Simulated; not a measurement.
**PbTe (Fm-3m): how ε∞ follows the gap**

The empty bands of PbTe (Fm-3m) are shifted up rigidly by Δ, and ε∞ is computed for each shift.

Symmetry: Fm-3m, No. 225, cubic system. Conventional cell: a = 6.462 Å, b = 6.462 Å, c = 6.462 Å, α = 90.00°, β = 90.00°, γ = 90.00°. Pb on site a is surrounded by 6 Te at 3.23 Å. Te on site b has 6 Pb at 3.23 Å as nearest neighbours.

Method: PBE, independent particles, k-mesh 6×6×6 with interpolation inside its cells, Gaussian parameter 0.1 eV.

Launch of the response step: `dft run input.yaml --threads 4 --pin off --max-ram 8192MiB --backend cpu --events-out ev --progress --plain --runs-dir out`. The series took 64 s in all, on 4 threads of Arm Neoverse V1, on a shared host.

```
Δ (eV)      ε∞
  0.00  29.247
  0.40  24.670
  0.80  21.442
  1.20  19.032
  1.60       ?
  2.00  15.651
```

With one effective transition at E₀ and fixed dipole strength, ε∞ − 1 = A/(E₀ + Δ), so 1/(ε∞ − 1) is linear in Δ.

Working, on the rows shown:

| x = Δ (eV) | y = 1/(ε∞ − 1) |
| --- | --- |
| 0 | 0.035402 |
| 0.4 | 0.0422476 |
| 0.8 | 0.0489189 |
| 1.2 | 0.055457 |
| 2 | 0.0682547 |

Means: x̄ = 0.88, ȳ = 0.050056. Σ(x − x̄)(y − ȳ) = 0.03885, Σ(x − x̄)² = 2.368. Slope = 0.03885 / 2.368 = 0.0164; intercept = ȳ − slope · x̄ = 0.03562. Turned back into ε∞, the line misses the rows shown by at most 0.17.

Q: Fill in the last column of the withheld row.

A: At x = 1.6 the line gives y = 0.061867, that is 17.164. The run gave 17.156, so the interpolation is off by 0.0077, 0.1 % of the range in the table.

Refitted with all rows, the slope is 0.01641 and the intercept 0.035619. These give E₀ = intercept/slope = 2.2 eV, far above the least direct gap of 0.73 eV: most of the screening comes from transitions well over the edge. Over the first step ε∞ falls by 39 % per eV. Excitons are left out and so are local fields. Spin-orbit coupling is left out.

[Logs are printed without paths, hosts, clocks, repeated set-up lines and the standing remarks that a program may print on its own settings, such as how far it seeks lower states.]
